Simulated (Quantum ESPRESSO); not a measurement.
# CaO (Lime): electronic free energy of the static lattice less the lowest against volume, fitted and tested on a withheld row

System: CaO (Lime), 1 Ca and 1 O in the cell, space group Fm-3m. From the study “CaO (Lime): the optical phonon under strain”.

Method: DFT LDA, scalar-relativistic, plane waves, JTH PAW pseudopotentials (Quantum ESPRESSO 7.5). Settings shared by all rows: cutoff 60 Ry, 8×8×8 k-mesh, fixed occupations, SCF threshold 1.00e-12 Ry.

Each row is one run; the cell is scaled evenly and the fractional positions agree within 0.0002.

Results; the value marked ? is withheld (times on 4 MPI ranks of Arm Neoverse V1, shared host):

| volume (Å³/atom) | electronic free energy of the static lattice less the lowest (meV/atom) | time |
| --- | --- | --- |
| 12.257 | 21.27 | 7.7 s |
| 12.648 | ? | 6.2 s |
| 13.039 | 0.00 | 5.2 s |
| 13.43 | 4.38 | 7.7 s |
| 13.821 | 16.82 | 8.5 s |

Fit the rows given and predict the electronic free energy of the static lattice less the lowest at volume = 12.648 Å³/atom.

**Law.** Energy against volume follows the Birch–Murnaghan form, which is a polynomial in the Eulerian strain: second order (which fixes B′ at 4), a parabola in t = (V/13.039)^(−2/3) − 1. In symbols, E = c0 + c1 t + c2 t², with electronic free energy of the static lattice less the lowest in meV/atom.

**Fit.** Least squares on 4 rows gives c0 = 0.019652, c1 = 8.0282 and c2 = 11800.8.

| volume (Å³/atom) | t | computed | fit | computed − fit |
| --- | --- | --- | --- | --- |
| 12.257 | 0.042094 | 21.27 | 21.267 | 0.003 |
| 13.039 | 0 | 0.00 | 0.020 | -0.020 |
| 13.43 | -0.019505 | 4.38 | 4.352 | 0.028 |
| 13.821 | -0.038085 | 16.82 | 16.831 | -0.011 |

The slope vanishes at t = -3.40e-4, so the minimum lies at V = 13.039 × (1 + t)^(−3/2) = 13.05 Å³/atom. There B = V d²E/dV² = (4/9)(1 + t)² (d²E/dt²) / V = 129 GPa.

**Prediction.** At volume = 12.648 Å³/atom, t = 0.020505, so the law predicts 5.146 meV/atom. The computed value is 5.06 meV/atom, 0.086 below the prediction. The row lies between fitted rows, so this is an interpolation.

[Hosts, paths, dates, database ids (printed as entryN), source tags and the programs' standing remarks are cut or masked in the printed files.]
